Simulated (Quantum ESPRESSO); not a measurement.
Entries from a set of simulations; values are calculated unless marked as measured.

```xyz
2
Lattice="-2.805 0.000 2.805 0.000 2.805 2.805 -2.805 2.805 0.000" Properties=species:S:1:pos:R:3 pbc="T T T" subject="GaAs (F-43m): modes at Γ and the response to a field" method="DFT LDA, scalar-relativistic, plane waves, GBRV ultrasoft pseudopotentials" program="Quantum ESPRESSO 7.5" settings_of_one_run="cutoff 50 Ry, 8×8×8 k-mesh, fixed occupations, response threshold 1.00e-18, field response on, q point (0, 0, 0)" notes="These are harmonic frequencies at zero temperature: anharmonic shifts and linewidths and thermal expansion are left out." space_group_after_relaxation="F-43m" volume_per_atom="22.1 Å³" gap_on_the_k_mesh="1.01 eV" highest_optical_zone_centre_mode_no_lo_to_term="269.8 cm⁻¹" highest_mode_moved_by_the_lo_to_term="286.7 cm⁻¹" mean_high_frequency_dielectric_constant="14.0" largest_born_charge_in_size_third_of_the_trace="2.07 e" mean_static_dielectric_constant="15.8" imaginary_optical_modes_at_the_zone_centre_no_q_mesh_in_this_session="none"
Ga    0.000    0.000    0.000
As   -1.402    1.402    1.402
```

Measured cost of this study's runs, whether or not they are used above (LDA, GaAs, 2 atoms), on shared hosts:

| program | run | k-mesh | cutoff | hardware | runs | wall time |
| --- | --- | --- | --- | --- | --- | --- |
| Quantum ESPRESSO's pw.x | SCF | 6×6×6 | 50 Ry | 4 MPI ranks of Arm Neoverse V1 | 1 | 7.1 s |
| Quantum ESPRESSO's pw.x | cell relaxation | 8×8×8 | 60 Ry | 4 MPI ranks of Arm Neoverse V1 | 1 | 88 s |
| Quantum ESPRESSO's pw.x | SCF | 8×8×8 | 50 Ry | 4 MPI ranks of Arm Neoverse V1 | 1 | 16 s |
| Quantum ESPRESSO's ph.x | phonons by linear response | 8×8×8 | 50 Ry | 4 MPI ranks of Arm Neoverse V1 | 1 | 5.8 min |
| Quantum ESPRESSO's dynmat.x | zone-centre modes, IR and Raman | 8×8×8 | 50 Ry | 1 thread of Arm Neoverse V1 | 2 | 0.45 to 0.47 s each |

Each time is that of one step. Some steps read the files of earlier runs, which need not all be listed here.

[Host names and launcher messages were left out of these logs when they were recorded.]

[Logs are printed without paths, hosts, clocks, repeated set-up lines and the standing remarks that a program may print on its own settings, such as how far it seeks lower states.]

[Hosts, paths, dates, database ids (printed as entryN), source tags and the programs' standing remarks are cut or masked in the printed files.]
